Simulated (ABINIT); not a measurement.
# PbI2 (P-3m1): a self-consistent loop beyond G0W0, cycle by cycle

Aim: iterate the self-energy on PbI2 (P-3m1) and follow the gap from cycle to cycle.

Program: ABINIT 10.8.3. Level of theory: PBE and many-body steps on it, plane waves. Results are calculated unless marked as measured.

**1. The starting structure**

It takes space group P-3m1 (No. 164, trigonal). The conventional cell has a = 4.555 Å, b = 4.555 Å, c = 6.977 Å, α = 90.00°, β = 90.00°, γ = 120.00°. Nearest to Pb lie 6 I at 3.21 Å. Nearest to I lie 3 Pb at 3.21 Å. Farther neighbours and most contacts between anions are not listed.

The cell and positions come from the Crystallography Open Database and are kept as given unless a step says otherwise. Spin-orbit coupling is left out unless a step names it.

**2. Empty states on the mesh, 3×3×2 mesh, 166 bands**

This step: ABINIT 10.8.3; DFT, PBE, plane waves, norm-conserving pseudopotentials.

The sums over transitions need many empty states on a uniform mesh; this step solves for them.

Contents of run.abi:

```
acell 3*1.0 Angstrom
rprim 
  4.554999999978 0.000000000005 0.000000000000
  -2.277499999993 3.944745714217 0.000000000000
  0.000000000000 0.000000000000 6.977000000000
ntypat 2
znucl 82 53
natom 3
typat 1 2 2
xred 
  0.000000000000 0.000000000000 0.000000000000
  0.333333333333 0.666666666667 0.265000000000
  0.666666666667 0.333333333333 0.735000000000
pp_dirpath "pseudos"
pseudos "Pb.upf, I.upf"
ecut 34
ngkpt 3 3 2
nshiftk 1
shiftk 0 0 0
kptopt 1
chksymbreak 0
iscf -2
irdden 1
istwfk *1
nband 166
nbdbuf 14
tolwfr 1e-09
nstep 60
prtvol 0
indata_prefix "in"
outdata_prefix "out"
tmpdata_prefix "tmp"
```

Command:

```bash
$ OMP_NUM_THREADS=1 mpirun -n 6 abinit run.abi > log
```

Numbers of over 12 decimals in the logs are rounded to 6 here.

Output:

```text
.Version 10.8.3 of ABINIT. v10.8.2 released Aug 2026.

 Symmetries : space group P-3 m 1 (#164); Bravais hP (primitive hexag.)
[... echo of the input left out ...]
== DATASET  1 ==================================================================
-   mpi_nproc: 6, omp_nthreads: 1 (-1 if OMP is not activated)

--- !DatasetInfo
iteration_state: {dtset: 1, }
dimensions: {natom: 3, nkpt: 6, mband: 166, nsppol: 1, nspinor: 1, nspden: 1, mpw: 8051, }
cutoff_energies: {ecut:  34.0, pawecutdg:  -1.0, }
[...]
1.84973    1.86406    1.86406    1.87060    1.87573    1.89476    1.89476    1.91400
   1.93169    1.93169    1.95933    1.95933    2.01096    2.04838    2.04956    2.07099
   2.07731    2.08355    2.08863    2.08873    2.09014    2.09189
 prteigrs : prtvol=0 or 1, do not print more k-points.

== END DATASET(S) ==============================================================
================================================================================

 -outvars: echo values of variables after computation  --------
            nband         166
             nkpt           6
          spgroup         164
 [... the other variables as echoed above ...]

 Calculation completed.
```

Elapsed: 70 s, on 6 MPI ranks of Intel Xeon at 2.60GHz (Ice Lake), shared host; peak memory 0.71 GiB.

Numbers from this step:

```yaml
gap: 2.234 eV
k_of_the_valence_top: 0, 0, 0.5
k_of_the_conduction_bottom: 0, 0, 0.5
least_direct_gap: 2.234 eV
k_points_computed: 6
lowest_point_of_the_top_converged_band_above_the_valence_top: 46.76 eV
```

On this mesh the gap is 2.234 eV.

The density comes from a self-consistent run that is not shown.

**3. Screening, 3×3×2 mesh, 152 bands, screening to 106.1 eV**

The RPA dielectric matrix is built and inverted for each q.

This step: RPA screening on PBE, plane waves, norm-conserving pseudopotentials.

Changes to run.abi since step 2:

```diff
@@ -21,10 +21,11 @@
 chksymbreak 0
-iscf -2
-irdden 1
 istwfk *1
-nband 166
-nbdbuf 14
-tolwfr 1e-09
-nstep 60
-prtvol 0
+occopt 1
+irdwfk 1
+optdriver 3
+nband 152
+ecuteps 3.9
+inclvkb 2
+awtr 1
+symchi 1
 indata_prefix "in"
```

Command:

```bash
$ OMP_NUM_THREADS=1 mpirun -n 8 abinit run.abi > log
```

Output:

```text
.Version 10.8.3 of ABINIT. v10.8.2 released Aug 2026.

 Symmetries : space group P-3 m 1 (#164); Bravais hP (primitive hexag.)
[... echo of the input left out ...]
== DATASET  1 ==================================================================
-   mpi_nproc: 8, omp_nthreads: 1 (-1 if OMP is not activated)

--- !DatasetInfo
iteration_state: {dtset: 1, }
dimensions: {natom: 3, nkpt: 6, mband: 152, nsppol: 1, nspinor: 1, nspden: 1, mpw: 8051, }
cutoff_energies: {ecut:  34.0, pawecutdg:  -1.0, }
electrons: {nelect:   7.20000000E+01, charge:   0.00000000E+00, occopt:   1.00000000E+00, tsmear:   1.00000000E-02, }

 SCREENING: Calculation of the susceptibility and dielectric matrices

 Based on a program developped by R.W. Godby, V. Olevano, G. Onida, and L. Reining.
 Incorporated in ABINIT by V. Olevano, G.-M. Rignanese, and M. Torrent.
.Using double precision arithmetic ; gwpc =  8

[... cell and pseudopotentials left out ...]
--------------------------------------------------------------------------------

 ==== K-mesh for the wavefunctions ====
 Number of points in the irreducible wedge :     6
[... list of points left out ...]
 Together with 12 symmetry operations and time-reversal symmetry
 yields    18 points in the full Brillouin Zone.

 ==== Q-mesh for the screening function ====
 Number of points in the irreducible wedge :     6
[... list of points left out ...]
 Together with 12 symmetry operations and time-reversal symmetry
 yields    18 points in the full Brillouin Zone.

 setmesh: FFT mesh size selected  =    25x   25x   45
          total number of points  =        28125

 vcoul_init : cutoff-mode = AUXILIARY_FUNCTION
 q-points for optical limit:   1
     1)      0.000010    0.000020    0.000030

- screening: taking advantage of time-reversal symmetry
- Maximum band index for partially occupied states nbvw = 36
- Remaining bands to be divided among processors   nbcw = 116
- Number of bands treated by each node ~14

 Number of electrons calculated from density =   72.0000; Expected =   72.0000
 average of density, n =  0.085106
 r_s =    1.4103
 omega_plasma =   28.1407 [eV]

 calculating chi0 at frequencies [eV] :
  1    0.000000E+00    0.000000E+00
  2    0.000000E+00    2.814074E+01

--------------------------------------------------------------------------------
  q-point number  1        q = ( 0.000000, 0.000000, 0.000000) [r.l.u.]
--------------------------------------------------------------------------------
[... chi0 elements left out ...]
 For q-point:  0.000010 0.000020 0.000030
  dielectric constant =   6.0870
  dielectric constant without local fields =   7.5495

  Average fulfillment of the sum rule on Im[epsilon] for q-point    1 :     58.25  [%]
[... wings left out ...]
  q-point number  2        q = ( 0.333333, 0.000000, 0.000000) [r.l.u.]
--------------------------------------------------------------------------------
[... chi0 elements left out ...]
  Average fulfillment of the sum rule on Im[epsilon] for q-point    2 :     63.46  [%]

 [... 4 further q-points ...]
```

The job ended after 43 s (8 MPI ranks; peak memory 2.2 GiB; 5.7 min of CPU time).

Numbers from this step:

| Property | Result |
| --- | --- |
| ε∞ with local fields, on this mesh, along the program's q direction | 6.087 |
| the same without local fields | 7.550 |
| plasma frequency | 28.14 eV |
| plane waves in the screening matrix | 299 |

Local fields lower ε∞ by 19 %. On a Γ-centred mesh this coarse the value itself is usually too large, while a short band sum pulls it down.

**4. G0W0**

The self-energy is evaluated for the states that the input lists, and the levels follow from it, in one-shot runs by the linearised quasiparticle equation.

This step: G0W0 on PBE, plane waves, norm-conserving pseudopotentials.

Changes to run.abi since step 3:

```diff
@@ -24,8 +24,17 @@
 irdwfk 1
-optdriver 3
+optdriver 4
 nband 152
+gwcalctyp 0
+ecutsigx 34
+symsigma 1
+nkptgw 2
+kptgw 
+  0.0000000000 0.0000000000 0.5000000000
+  0.0000000000 0.0000000000 0.0000000000
+bdgw 
+  34 39
+  34 39
 ecuteps 3.9
-inclvkb 2
-awtr 1
-symchi 1
+irdscr 1
+ppmodel 1
 indata_prefix "in"
```

Output:

```text
.Version 10.8.3 of ABINIT. v10.8.2 released Aug 2026.

 Symmetries : space group P-3 m 1 (#164); Bravais hP (primitive hexag.)
[... echo of the input left out ...]
== DATASET  1 ==================================================================
-   mpi_nproc: 8, omp_nthreads: 1 (-1 if OMP is not activated)

--- !DatasetInfo
iteration_state: {dtset: 1, }
dimensions: {natom: 3, nkpt: 6, mband: 152, nsppol: 1, nspinor: 1, nspden: 1, mpw: 8051, }
cutoff_energies: {ecut:  34.0, pawecutdg:  -1.0, }
electrons: {nelect:   7.20000000E+01, charge:   0.00000000E+00, occopt:   1.00000000E+00, tsmear:   1.00000000E-02, }

 SIGMA: Calculation of the GW corrections

 Based on a program developped by R.W. Godby, V. Olevano, G. Onida, and L. Reining.
 Incorporated in ABINIT by V. Olevano, G.-M. Rignanese, and M. Torrent.
.Using double precision arithmetic ; gwpc =  8

[... cell and pseudopotentials left out ...]
--------------------------------------------------------------------------------

 ==== K-mesh for the wavefunctions ====
 Number of points in the irreducible wedge :     6
[... list of points left out ...]
 Together with 12 symmetry operations and time-reversal symmetry
 yields    18 points in the full Brillouin Zone.

 ==== Q-mesh for screening function ====
 Number of points in the irreducible wedge :     6
[... list of points left out ...]
 Together with 12 symmetry operations and time-reversal symmetry
 yields    18 points in the full Brillouin Zone.

 vcoul_init : cutoff-mode = AUXILIARY_FUNCTION
 q-points for optical limit:   1
     1)      0.000010    0.000020    0.000030
 setmesh: FFT mesh size selected  =    40x   40x   72
          total number of points  =       115200

 Number of electrons calculated from density =   72.0000; Expected =   72.0000
 average of density, n =  0.085106
 r_s =    1.4103
 omega_plasma =   28.1407 [eV]

 === KS Band Gaps ===
  >>>> For spin  1
   Minimum direct gap =   2.2338 [eV], located at k-point      :   0.0000  0.0000  0.5000
   Fundamental gap    =   2.2338 [eV], Top of valence bands at :   0.0000  0.0000  0.5000
                                       Bottom of conduction at :   0.0000  0.0000  0.5000
 SIGMA fundamental parameters:
 PLASMON POLE MODEL  1
 number of plane-waves for SigmaX                 8051
 number of plane-waves for SigmaC and W            299
 number of plane-waves for wavefunctions          8051
 number of bands                                   152
 number of independent spin polarizations            1
 number of spinorial components                      1
 number of k-points in IBZ                           6
 number of q-points in IBZ                           6
 number of symmetry operations                      12
 number of k-points in BZ                           18
 number of q-points in BZ                           18
 number of frequencies for dSigma/dE                 9
 frequency step for dSigma/dE [eV]                0.25
 number of omega for Sigma on real axis              0
 max omega for Sigma on real axis  [eV]           0.00
 zcut for avoiding poles [eV]                     0.10

 EPSILON^-1 parameters (SCR file):
 dimension of the eps^-1 matrix on file            299
 dimension of the eps^-1 matrix used               299
 number of plane-waves for wavefunctions          8051
 number of bands                                   152
 number of q-points in IBZ                           6
 number of frequencies                               2
 number of real frequencies                          1
 number of imag frequencies                          1

 matrix elements of self-energy operator (all in [eV])

 Perturbative Calculation

--- !SelfEnergy_ee
iteration_state: {dtset: 1, }
kpoint     : [   0.000,    0.000,    0.500, ]
spin       : 1
KS_gap     :    2.234
QP_gap     :    3.007
Delta_QP_KS:    0.773
data: !SigmaeeData |
     Band     E0 <VxcDFT>   SigX SigC(E0)      Z dSigC/dE  Sig(E)    E-E0       E
       34   3.214 -13.619 -16.284   2.039   0.798  -0.253 -14.118  -0.500   2.714
       35   3.214 -13.619 -16.284   2.039   0.798  -0.253 -14.118  -0.500   2.714
       36   3.966 -13.941 -15.803   1.468   0.805  -0.242 -14.258  -0.318   3.648
       37   6.200  -9.978  -6.277  -3.150   0.826  -0.210  -9.523   0.455   6.655
       38   7.163 -10.948  -7.106  -3.091   0.821  -0.219 -10.332   0.616   7.778
       39   7.163 -10.948  -7.106  -3.091   0.821  -0.219 -10.332   0.616   7.778

--- !SelfEnergy_ee
iteration_state: {dtset: 1, }
kpoint     : [   0.000,    0.000,    0.000, ]
spin       : 1
KS_gap     :    3.192
QP_gap     :    4.115
Delta_QP_KS:    0.923
data: !SigmaeeData |
     Band     E0 <VxcDFT>   SigX SigC(E0)      Z dSigC/dE  Sig(E)    E-E0       E
[...]
37   6.445 -10.167  -6.467  -3.115   0.824  -0.213  -9.685   0.482   6.927
       38   7.346 -11.220  -7.300  -3.126   0.819  -0.220 -10.569   0.651   7.997
       39   7.346 -11.220  -7.300  -3.126   0.819  -0.220 -10.569   0.651   7.997

== END DATASET(S) ==============================================================
================================================================================

 -outvars: echo values of variables after computation  --------
           etotal      0.0000000000E+00
            nband         152
             nkpt           6
          spgroup         164
 [... the other variables as echoed above ...]

 Calculation completed.
```

The job ended after 10 s (8 MPI ranks; peak memory 1.9 GiB; 81 s of CPU time).

Numbers from this step:

```
G0W0 gap on the points computed              : 3.007 eV
starting gap on the mesh                     : 2.234 eV
k of the valence top                         : 0, 0, 0.5
k of the conduction bottom                   : 0, 0, 0.5
Z at the valence top                         : 0.805
Z at the conduction bottom                   : 0.826
least direct G0W0 gap on the computed points : 3.007 eV
```

The gap on the mesh goes from 2.23 eV to 3.01 eV, a correction of +0.77 eV.

**5. evGW0, cycle 1**

This step: evGW0 on PBE, plane waves, norm-conserving pseudopotentials.

Changes to run.abi since step 4:

```diff
@@ -26,12 +26,20 @@
 nband 152
-gwcalctyp 0
+gwcalctyp 10
 ecutsigx 34
 symsigma 1
-nkptgw 2
+nkptgw 6
 kptgw 
+  0.0000000000 0.0000000000 0.0000000000
+  0.3333333333 0.0000000000 0.0000000000
+  0.3333333333 0.3333333333 0.0000000000
   0.0000000000 0.0000000000 0.5000000000
-  0.0000000000 0.0000000000 0.0000000000
+  0.3333333333 0.0000000000 0.5000000000
+  0.3333333333 0.3333333333 0.5000000000
 bdgw 
-  34 39
-  34 39
+  30 40
+  30 40
+  30 40
+  30 40
+  30 40
+  30 40
 ecuteps 3.9
```

Output:

```text
.Version 10.8.3 of ABINIT. v10.8.2 released Aug 2026.

 Symmetries : space group P-3 m 1 (#164); Bravais hP (primitive hexag.)
[... echo of the input left out ...]
== DATASET  1 ==================================================================
-   mpi_nproc: 8, omp_nthreads: 1 (-1 if OMP is not activated)

--- !DatasetInfo
iteration_state: {dtset: 1, }
dimensions: {natom: 3, nkpt: 6, mband: 152, nsppol: 1, nspinor: 1, nspden: 1, mpw: 8051, }
cutoff_energies: {ecut:  34.0, pawecutdg:  -1.0, }
electrons: {nelect:   7.20000000E+01, charge:   0.00000000E+00, occopt:   1.00000000E+00, tsmear:   1.00000000E-02, }

 SIGMA: Calculation of the GW corrections

 Based on a program developped by R.W. Godby, V. Olevano, G. Onida, and L. Reining.
 Incorporated in ABINIT by V. Olevano, G.-M. Rignanese, and M. Torrent.
.Using double precision arithmetic ; gwpc =  8

[... cell and pseudopotentials left out ...]
--------------------------------------------------------------------------------

 ==== K-mesh for the wavefunctions ====
 Number of points in the irreducible wedge :     6
[... list of points left out ...]
 Together with 12 symmetry operations and time-reversal symmetry
 yields    18 points in the full Brillouin Zone.

 ==== Q-mesh for screening function ====
 Number of points in the irreducible wedge :     6
[... list of points left out ...]
 Together with 12 symmetry operations and time-reversal symmetry
 yields    18 points in the full Brillouin Zone.

 vcoul_init : cutoff-mode = AUXILIARY_FUNCTION
 q-points for optical limit:   1
     1)      0.000010    0.000020    0.000030
 setmesh: FFT mesh size selected  =    40x   40x   72
          total number of points  =       115200

 Number of electrons calculated from density =   72.0000; Expected =   72.0000
[...]
KS_gap     :    3.905
QP_gap     :    4.931
Delta_QP_KS:    1.026
data: !SigmaeeData |
     Band     E_DFT   <VxcDFT>   E(N-1)  <Hhartree>   SigX  SigC[E(N-1)]    Z     dSigC/dE  Sig[E(N)]  DeltaE  E(N)_pert E(N)_diago
[...]
--- !SelfEnergy_ee
iteration_state: {dtset: 1, }
kpoint     : [   0.333,    0.333,    0.500, ]
spin       : 1
KS_gap     :    3.474
QP_gap     :    4.409
Delta_QP_KS:    0.934
data: !SigmaeeData |
     Band     E_DFT   <VxcDFT>   E(N-1)  <Hhartree>   SigX  SigC[E(N-1)]    Z     dSigC/dE  Sig[E(N)]  DeltaE  E(N)_pert E(N)_diago
[...]
39     8.155   -11.668     8.155    19.823    -7.603    -3.163     0.817    -0.224   -10.931     0.736     8.892     9.057
       40    11.070    -7.415    11.070    18.486    -3.584    -3.603     0.827    -0.210    -7.227     0.189    11.259    11.299

 New Fermi energy :        1.896607E-01 Ha ,    5.160931E+00 eV

 === QP Band Gaps ===
  >>>> For spin  1
   Minimum direct gap =   3.1792 [eV], located at k-point      :   0.0000  0.0000  0.5000
   Fundamental gap    =   3.1792 [eV], Top of valence bands at :   0.0000  0.0000  0.5000
                                       Bottom of conduction at :   0.0000  0.0000  0.5000

 writing QP data on file : out_QPS

 Convergence of QP corrections
 >>>>> For spin  1 <<<<<
.  kptgw no:  1; Maximum DeltaE = ( -13.076   0.003) for band index: 10
.  kptgw no:  2; Maximum DeltaE = ( -13.625   0.000) for band index:  2
.  kptgw no:  3; Maximum DeltaE = (  -0.512  -0.000) for band index: 10
.  kptgw no:  4; Maximum DeltaE = (  -0.528  -0.000) for band index:  2
.  kptgw no:  5; Maximum DeltaE = (  -0.705   0.000) for band index:  9
.  kptgw no:  6; Maximum DeltaE = (  -0.633  -0.000) for band index:  2

== END DATASET(S) ==============================================================
================================================================================

 -outvars: echo values of variables after computation  --------
           etotal      0.0000000000E+00
            nband         152
             nkpt           6
          spgroup         164
 [... the other variables as echoed above ...]

 Calculation completed.
```

The job ended after 55 s (8 MPI ranks; peak memory 3 GiB).

Numbers from this step:

```
quasiparticle gap on the mesh                         : 3.18 eV
gap of the density functional on the mesh             : 2.234 eV
k of the valence top                                  : 0, 0, 0.5
k of the conduction bottom                            : 0, 0, 0.5
Z at the valence top                                  : 0.805
Z at the conduction bottom                            : 0.826
least direct quasiparticle gap on the computed points : 3.18 eV
```

Against G0W0 in ABINIT (3×3×2 mesh, 152 bands, screening to 106.1 eV, Godby-Needs plasmon pole), the gap moves by +0.173 eV. This first cycle still uses the starting levels; it takes the full correction, at all points of the mesh, and its linearised value is 3.007 eV.

**6. evGW0, cycle 2**

The corrected levels of the last cycle go back in.

Changes to run.abi since step 5:

```diff
@@ -47,2 +47,3 @@
 ppmodel 1
+irdqps 1
 indata_prefix "in"
```

Output:

```text
.Version 10.8.3 of ABINIT. v10.8.2 released Aug 2026.

 Symmetries : space group P-3 m 1 (#164); Bravais hP (primitive hexag.)
[... echo of the input left out ...]
== DATASET  1 ==================================================================
-   mpi_nproc: 8, omp_nthreads: 1 (-1 if OMP is not activated)

--- !DatasetInfo
iteration_state: {dtset: 1, }
dimensions: {natom: 3, nkpt: 6, mband: 152, nsppol: 1, nspinor: 1, nspden: 1, mpw: 8051, }
cutoff_energies: {ecut:  34.0, pawecutdg:  -1.0, }
[...]
.  kptgw no:  4; Maximum DeltaE = (   0.080   0.001) for band index:  9
.  kptgw no:  5; Maximum DeltaE = (   0.069   0.000) for band index: 10
.  kptgw no:  6; Maximum DeltaE = (   0.040   0.000) for band index: 10

== END DATASET(S) ==============================================================
================================================================================

 -outvars: echo values of variables after computation  --------
           etotal      0.0000000000E+00
            nband         152
             nkpt           6
          spgroup         164
 [... the other variables as echoed above ...]

 Calculation completed.
```

It took 56 s on 8 MPI ranks; peak memory 3 GiB; 7.5 min of CPU time.

Numbers from this step:

```yaml
quasiparticle_gap_on_the_mesh: 3.109 eV
gap_of_the_density_functional_on_the_mesh: 2.234 eV
k_of_the_valence_top: 0, 0, 0.5
k_of_the_conduction_bottom: 0, 0, 0.5
least_direct_quasiparticle_gap_on_the_computed_points: 3.109 eV
```

Against the cycle before, the gap moves by −0.071 eV.

(Continued in part 2 of 3.)

[Paths, hosts, dates, memory and timing lines, banners, echoed tables and standing remarks are left out of the program output.]

[Logs are printed without paths, hosts, clocks, repeated set-up lines and the standing remarks that a program may print on its own settings, such as how far it seeks lower states.]

[Runs of the session that timed out or met a known fault of the program may be left out.]

[Hosts, paths, dates, database ids (printed as entryN), source tags and the programs' standing remarks are cut or masked in the printed files.]

[G0W0 gaps are taken among the corrected bands and points alone; a level outside them can change the order at an edge.]

[Where the unnamed code stands beside ABINIT at settings called matched, ABINIT's density can come from a denser mesh and the files from another edition; pairs whose starting gaps differed by over 0.03 eV were left out, so agreement reads better than it is.]
